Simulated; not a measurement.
**TiTe2 (P-3m1) as a reference phase**

Aim: the relaxed structure and energy per atom of TiTe2 (P-3m1), a reference for formation energies.

Main program and level: unnamed code; plane-wave PAW DFT, r2SCAN; relaxation of a reference phase for chemical potentials; PAW set soft_1.

## (1) The structure

The structure is trigonal, space group P-3m1 (No. 164). The conventional cell has a = 3.824 Å, b = 3.824 Å, c = 6.718 Å, α = 90.00°, β = 90.00°, γ = 120.00°. Ti has 6 Te at 2.77 Å nearest. Nearest to Te lie 3 Ti at 2.77 Å. Farther neighbours and most contacts between anions are not listed.

## (2) Reference phase

Cell and atoms are relaxed together, until forces and stress fall under their thresholds.

r2scan/input.yaml

```yaml
crystal:
  lattice:
    - [3.8242092, 0.0, 0.0]
    - [-1.9121046, 3.3118623, 0.0]
    - [0.0, 0.0, 6.7182524]
  atoms:
    - { symbol: Ti, position: [0.0, 0.0, 0.0] }
    - { symbol: Te, position: [0.66666667, 0.33333333, 0.74983151] }
    - { symbol: Te, position: [0.33333333, 0.66666667, 0.25016849] }
basis:
  ecutwfc: 500
  xc_grid: 2
hamiltonian:
  xc: r2scan
  pseudopotentials: { kind: paw, paw: { folder: soft_1 } }
kpoints:
  mp_grid: { grid: [12, 12, 6] }
scf:
  occupations: { method: fermi_dirac, width: 0.05 }
  max_iter: 150
output:
  forces: true
  stress: true
relax:
  f_tol: 0.01
  max_steps: 60
  cell: {}
checkpoint:
  write: "../r2scan.run"
  compress: false
  write_wavefunctions: false
  write_every: 100000
```

Launch:

```console
dft run input.yaml --threads 4 --pin off --max-ram 6594MiB --backend cpu --events-out ev --progress --plain --runs-dir out
```

Numbers of over 12 decimals in the logs are rounded to 6 here.

What it wrote:

```text
[... repeated set-up lines and file paths are left out, and long positions are rounded to six places ...]
Engine: dft, aarch64-unknown-linux-gnu
Pseudopotentials: kind: paw
Pseudopotential: Ti, paw, valence charge 12, recommended cutoff 500 eV (meta_gga), soft_1/Ti.paw
Pseudopotential: Te, paw, valence charge 16, recommended cutoff 500 eV (meta_gga), soft_1/Te.paw
Functional definition: r2SCAN
  parameter k0 = 0.174
  parameter k1 = 0.065
  parameter a1 = 4.9479
  exchange = r2scan_x(k0 = k0, k1 = k1, a1 = a1)
  correlation = r2scan_c
Crystal: 3 atoms, lattice volume = 85.088 Å³
Basis set: ecut = 500 eV, 2119 PW (Γ), exchange–correlation on 60×60×100 points (8 copies of the dense FFT grid, shifted against one another)
Bands: 27, of which v1, the nominal top of the filled ones, is band 22 counted from 1 (21 counted from 0)
Symmetry: 12 space group operations
Space group: P-3m1 (ITA 164), of the structure as read, at distance tolerance 4.4e-5 Å
k-points: 100 of 864
Non-local potential: Ti, projectors of the file, l = 0: 3, l = 1: 2, l = 2: 3, l = 3: 1
Non-local potential: Te, projectors of the file, l = 0: 2, l = 1: 2, l = 2: 2, l = 3: 1
PAW form: soft (Blöchl's): semilocal exchange-correlation on the pseudo side does not see the compensation charge
PAW frozen core: Ti, regenerated for the run's functional (the file was generated under x = pbe(κ = 0.804, μ = 0.219515), c = pbe(β = 0.066725))
PAW frozen core: Te, regenerated for the run's functional (the file was generated under x = pbe(κ = 0.804, μ = 0.219515), c = pbe(β = 0.066725))
PAW one-centre angular grid: Ti, 590 points (default); XC on 160 Gauss nodes
PAW one-centre angular grid: Te, 590 points (default); XC on 160 Gauss nodes
Initial density: superposition of atomic densities (chi_scale 0.1, normalization cell, long waves kept (reshape's long-wave potential 0.06 eV rms))
Initial wavefunctions: pseudopotential atomic-orbital guess
Functional: x = r2scan, c = r2scan; τ floored in thin density (d = 2e-4 eV/Å³)
SCF iter   1: F=—  HF=-16498.144907 eV  |F-HF|=—  |Δ(HF+E_count)|=         —  Δρ=8.49e-2  dr2=2.00e1  dr2_τ=2.29e-1  ethr=3.10e-3  ⟨swp⟩=6.5  Hψ=12029  notcnv=0
preconditioner: auto → LDOS  [metal: Δε(μ)=0.011 eV  Ē_g=5.883 eV  σ=0.050 eV  W_gap=0.06  n_scr=22 (ndim 8)  ℏωp=16.1 eV  f_vac=0.013  D(μ)=2.70/eV (n_scr^D=22)  β→1.0]
SCF iter   2: F=—  HF=-16496.980417 eV  |F-HF|=—  |Δ(HF+E_count)|=    1.16e0  Δρ=4.22e-2  dr2=3.53e0  dr2_τ=3.53e-1  ethr=3.10e-3  ⟨swp⟩=3.9  Hψ=6637  notcnv=0
SCF iter   3: F=—  HF=-16496.731414 eV  |F-HF|=—  |Δ(HF+E_count)|=   2.49e-1  Δρ=1.69e-2  dr2=5.26e-1  dr2_τ=1.40e-2  ethr=3.10e-3  ⟨swp⟩=2.7  Hψ=4304  notcnv=0  defer=2
SCF iter   4: F=—  HF=-16496.680572 eV  |F-HF|=—  |Δ(HF+E_count)|=   5.08e-2  Δρ=4.26e-3  dr2=3.01e-2  dr2_τ=2.66e-4  ethr=1.20e-3  ⟨swp⟩=2.0  Hψ=3352  notcnv=0
SCF iter   5: F=—  HF=-16496.679710 eV  |F-HF|=—  |Δ(HF+E_count)|=   8.62e-4  Δρ=1.25e-3  dr2=1.21e-3  dr2_τ=4.16e-5  ethr=6.85e-5  ⟨swp⟩=2.5  Hψ=5254  notcnv=0
SCF iter   6: F=—  HF=-16496.679283 eV  |F-HF|=—  |Δ(HF+E_count)|=   4.27e-4  Δρ=4.62e-4  dr2=2.97e-4  dr2_τ=1.28e-5  ethr=2.75e-6  ⟨swp⟩=2.0  Hψ=4947  notcnv=0
SCF iter   7: F=—  HF=-16496.679269 eV  |F-HF|=—  |Δ(HF+E_count)|=   1.47e-5  Δρ=1.90e-4  dr2=4.45e-5  dr2_τ=1.49e-6  ethr=6.75e-7  ⟨swp⟩=2.2  Hψ=3568  notcnv=0
SCF iter   8: F=—  HF=-16496.679263 eV  |F-HF|=—  |Δ(HF+E_count)|=   6.07e-6  Δρ=5.44e-5  dr2=4.16e-6  dr2_τ=5.29e-8  ethr=1.01e-7  ⟨swp⟩=2.6  Hψ=4356  notcnv=0
SCF iter   9: F=-16496.679262 eV  HF=-16496.679262 eV  |F-HF|=4.95e-9  |Δ(HF+E_count)|=   3.98e-7  Δρ=4.36e-6  dr2=1.25e-8  dr2_τ=1.92e-9  ethr=2.27e-10  ⟨swp⟩=4.3  Hψ=11126  notcnv=0
SCF 1 converged in 9 iterations: F = -16496.679262 eV  dr2 = 1.25e-8
  greatest PAW one-centre occupation: 1.000 electrons in one spin orbital (limit 2), on the Ti atom at site 0 (counted from 0), in its partial waves of l = 0
relax step   1: F+E_penalty+E_count = -16496.67926225 eV  Δ(F+E_penalty+E_count) = +0.000e0 eV  max|allowed force component| = 2.405e-2 eV/Å  Δτ_max = 0.0000 Å  P = +0.028 GPa  Ω = 85.088 Å³  (9 SCF iters, dr2 threshold 1.00e-7 eV, accepted)
[... the SCF cycles and remarks between the steps are left out from here to the last step ...]
relax step   2: F+E_penalty+E_count = -16496.68007014 eV  Δ(F+E_penalty+E_count) = -8.079e-4 eV  max|allowed force component| = 6.261e-2 eV/Å  Δτ_max = 0.0071 Å  P = -0.046 GPa  Ω = 84.826 Å³  energy of the carried Pulay correction = +5.003e-5 eV  (5 SCF iters, dr2 threshold 3.00e-7 eV, accepted)
relax step   3: F+E_penalty+E_count = -16496.68105662 eV  Δ(F+E_penalty+E_count) = -9.865e-4 eV  max|allowed force component| = 1.328e-2 eV/Å  Δτ_max = 0.0145 Å  P = +0.022 GPa  Ω = 85.420 Å³  energy of the carried Pulay correction = -6.310e-5 eV  (5 SCF iters, dr2 threshold 2.45e-7 eV, accepted)
relax step   4: F+E_penalty+E_count = -16496.68142090 eV  Δ(F+E_penalty+E_count) = -3.643e-4 eV  max|allowed force component| = 8.156e-3 eV/Å  Δτ_max = 0.0143 Å  P = +0.044 GPa  Ω = 86.073 Å³  energy of the carried Pulay correction = -1.867e-4 eV  (7 SCF iters, dr2 threshold 1.55e-8 eV, accepted)
relax step   5: F+E_penalty+E_count = -16496.68143099 eV  Δ(F+E_penalty+E_count) = -1.009e-5 eV  max|allowed force component| = 3.616e-3 eV/Å  Δτ_max = 0.0047 Å  P = +0.018 GPa  Ω = 86.332 Å³  energy of the carried Pulay correction = -2.355e-4 eV  (7 SCF iters, dr2 threshold 2.04e-8 eV, accepted)
Basis set: ecut = 500 eV, 2167 PW (Γ), exchange–correlation on 60×60×108 points (8 copies of the dense FFT grid, shifted against one another)
Initial wavefunctions: pseudopotential atomic-orbital guess (no wavefunctions were taken with the density)
iter 1 solved again at ethr=4.91e-7 eV; its pass at ethr=3.10e-3 eV (dr2=2.16e-4 eV) is discarded
SCF iter   1: F=—  HF=-16496.681673 eV  |F-HF|=—  |Δ(HF+E_count)|=         —  Δρ=6.58e-5  dr2=1.45e-7  dr2_τ=8.91e-7  ethr=4.91e-7  ⟨swp⟩=3.0  Hψ=19147  notcnv=0
eigensolver tolerance schedule: the retry pair's looser diagonalisation over-reported the residual by 1485.21 of it (diagonalisation noise at 0.31 of the residual, at the tolerance the schedule requests for it); [...]
SCF iter   2: F=—  HF=-16496.681715 eV  |F-HF|=—  |Δ(HF+E_count)|=   4.29e-5  Δρ=7.49e-6  dr2=8.03e-8  dr2_τ=1.84e-9  ethr=3.30e-10  ⟨swp⟩=2.4  Hψ=5026  notcnv=0
SCF iter   3: F=—  HF=-16496.681715 eV  |F-HF|=—  |Δ(HF+E_count)|=   6.78e-9  Δρ=5.70e-6  dr2=6.37e-8  dr2_τ=3.16e-9  ethr=1.83e-10  ⟨swp⟩=3.0  Hψ=4975  notcnv=0
SCF iter   4: F=—  HF=-16496.681715 eV  |F-HF|=—  |Δ(HF+E_count)|=   4.38e-9  Δρ=1.67e-6  dr2=3.28e-9  dr2_τ=1.86e-11  ethr=1.45e-10  ⟨swp⟩=1.1  Hψ=2709  notcnv=0
SCF iter   5: F=—  HF=-16496.681715 eV  |F-HF|=—  |Δ(HF+E_count)|=  3.78e-10  Δρ=3.28e-7  dr2=1.45e-10  dr2_τ=2.18e-12  ethr=7.47e-12  ⟨swp⟩=2.7  Hψ=4940  notcnv=0
SCF iter   6: F=-16496.681715 eV  HF=-16496.681715 eV  |F-HF|=0.00e0  |Δ(HF+E_count)|=  3.64e-12  Δρ=5.13e-8  dr2=3.39e-12  dr2_τ=6.31e-14  ethr=1.00e-12  ⟨swp⟩=6.0  Hψ=11171  notcnv=0
SCF 6 converged in 6 iterations: F = -16496.681715 eV  dr2 = 3.39e-12
relax step   6: F+E_penalty+E_count = -16496.68171544 eV  Δ(F+E_penalty+E_count) = -2.844e-4 eV  max|allowed force component| = 3.602e-3 eV/Å  Δτ_max = 0.0000 Å  P = +0.019 GPa  Ω = 86.332 Å³  stress off target by 2.62e-2 GPa  SCF on the basis re-selected at this cell (its energy is not comparable with the rows above)  (6 SCF iters)
basis re-selected at this cell: Δ(F+E_penalty+E_count) = -2.844e-4 eV, ΔP = +0.001 GPa vs the last step (what re-selecting the basis moved, of the pressure what is left beyond the Pulay correction that the steps carried, after the strain that the cell walked [...]
SCF converged after 6 iterations
Free energy (F): -16496.681715 eV
Harris-Foulkes:  -16496.681715 eV  (|F-HF|=0.00e0)
Internal energy: -16496.672162 eV  (E = F + TS)
E sigma→0 (E₀):  -16496.676939 eV
Entropy (-TS):   -0.009553 eV (-3.184 meV/atom)
Fermi energy:    9.118407 eV
--- Per-component energies (eV) ---
  E_band       = -753.872845
  E_kinetic    = 622.825279
  E_local      = -4647.222431  (includes V_loc(G=0)·N_el)
  E_nonlocal   = 192.357587
  E_hartree    = 2215.228093
  E_xc         = -338.087699
  E_vxc        = -376.989674  (∫ρ·V_xc dr)
  E_paw        = -10443.376366  (= ΣΔE_a)
  E_vpaw       = -998.489168  (= ΣTr[D̂ρ^β])
  E_aug_tail   = 0.000018  (compensation charges beyond the density's cutoff)
  E_vtau       = 23.189305  (kinetic-family band-sum trace: ∫τ·v_τ [+ j·A + Jᵃ·Aᵃ] dr)
  E_ewald      = -4098.712934
  E_core_change = 0.316291  (= ΣΔE_core)
  E_smearing   = -0.009553  (= −TS)
  E_closure    = -0.000000  (closes the sum)
  Σ components = -16496.681715   (vs F -16496.681715, Δ=0.00e0)
--- Forces (eV/Å), atoms counted from 1 ---
  atom   1  Ti     0.00000000     0.00000000     0.00000000
  atom   2  Te     0.00000000     0.00000000    -0.00360191
  atom   3  Te     0.00000000    -0.00000000     0.00360191
  max |Σ_I F_I| component: 1.16e-18 eV/Å
--- Stress (GPa, compression-positive) ---
        0.015317       0.000000      -0.000000
       -0.000000       0.015317      -0.000000
       -0.000000       0.000000       0.026177
  P = ⅓ Tr σ = 0.0189 GPa (0.189 kbar)
--- Relaxed structure (5 steps of the walk, 5 accepted, 1 SCFs on fresh bases) ---
  F+E_penalty+E_count = -16496.68171544 eV   max|allowed force component| = 3.602e-3 eV/Å   (the final SCF, on the basis selected at the relaxed cell)
  cell:  # Å, volume = 86.3317 Å³
    - [3.801409, 0.0, 0]
    - [-1.900705, 3.292117, 0]
    - [0, 0, 6.898431]
  atoms:
    - { symbol: Ti, position: [0, 0, 0] }
    - { symbol: Te, position: [0.666667, 0.333333, 0.753763] }
    - { symbol: Te, position: [0.333333, 0.666667, 0.246237] }
```

Run time: 42 s. Hardware: 4 threads of Arm Neoverse V1, shared host; peak memory 0.61 GiB; 2.7 min of CPU time.

The steps of the relaxation:

```
step  energy less that of the first step (eV)  largest force component (eV/Å)  pressure (GPa)  volume (Å³)
   1                                   0.0000                          0.0241            0.03        85.09
   2                                  -0.0008                          0.0626           -0.05        84.83
   3                                  -0.0018                          0.0133            0.02        85.42
   4                                  -0.0022                          0.0082            0.04        86.07
   5                                  -0.0022                          0.0036            0.02        86.33
  6*                                  -0.0025                          0.0036            0.02        86.33
```

Relaxation steps marked * repeat the geometry before them on a plane-wave basis chosen anew for their cell, so energy and pressure can jump there.

The run keeps the 12 symmetry operations that it works with, so distortions that break them were not tested.

```
conventional cell, symmetrised  before  after  change
                         a (Å)   3.824  3.801  -0.6 %
                         b (Å)   3.824  3.801  -0.6 %
                         c (Å)   6.718  6.898  +2.7 %
              volume (Å³/atom)   28.36  28.78  +1.5 %
```

The atoms that moved most (Å, as changes of fractional coordinates times the final cell):

```
atom     dx     dy      dz  length
 Te3  0.000  0.000  -0.027   0.027
 Te2  0.000  0.000   0.027   0.027
```

Final coordinates:

```xyz
3
Lattice="3.8014 0.0000 0.0000 -1.9007 3.2921 0.0000 0.0000 0.0000 6.8984" Properties=species:S:1:pos:R:3 pbc="T T T"
Ti    0.0000    0.0000    0.0000
Te    1.9007    1.0974    5.1998
Te    0.0000    2.1947    1.6986
```

Numbers from this step:

| Property | Result |
| --- | --- |
| energy per atom on the program's zero | -5498.8923 eV |

The relaxation ends with a largest force component of 0.0036 eV/Å and a pressure of 0.02 GPa.

## (3) Results

| Quantity | Value |
| --- | --- |
| formation energy from Ti (hcp) and Te (trigonal tellurium) | -0.832 eV/atom |
| volume per atom, start and end | 28.36 and 28.78 Å³ |
| cell vectors at the end, lengths | 3.801, 3.801, 6.898 Å |

In words: The cell grew by 1.5 % in volume. First to last step the energy falls by 0.002 eV, across changes of basis; the largest move, 0.027 Å, is that of Te3 and 1 other atom alike. The energy per atom is on the program's own zero and has a meaning only in differences between runs alike.

[Logs are printed without paths, hosts, clocks, repeated set-up lines and the standing remarks that a program may print on its own settings, such as how far it seeks lower states.]

[Elemental Th, Pa, Ac and Ra were run at their measured lattice, without relaxation.]

[Hosts, paths, dates, database ids (printed as entryN), source tags and the programs' standing remarks are cut or masked in the printed files.]
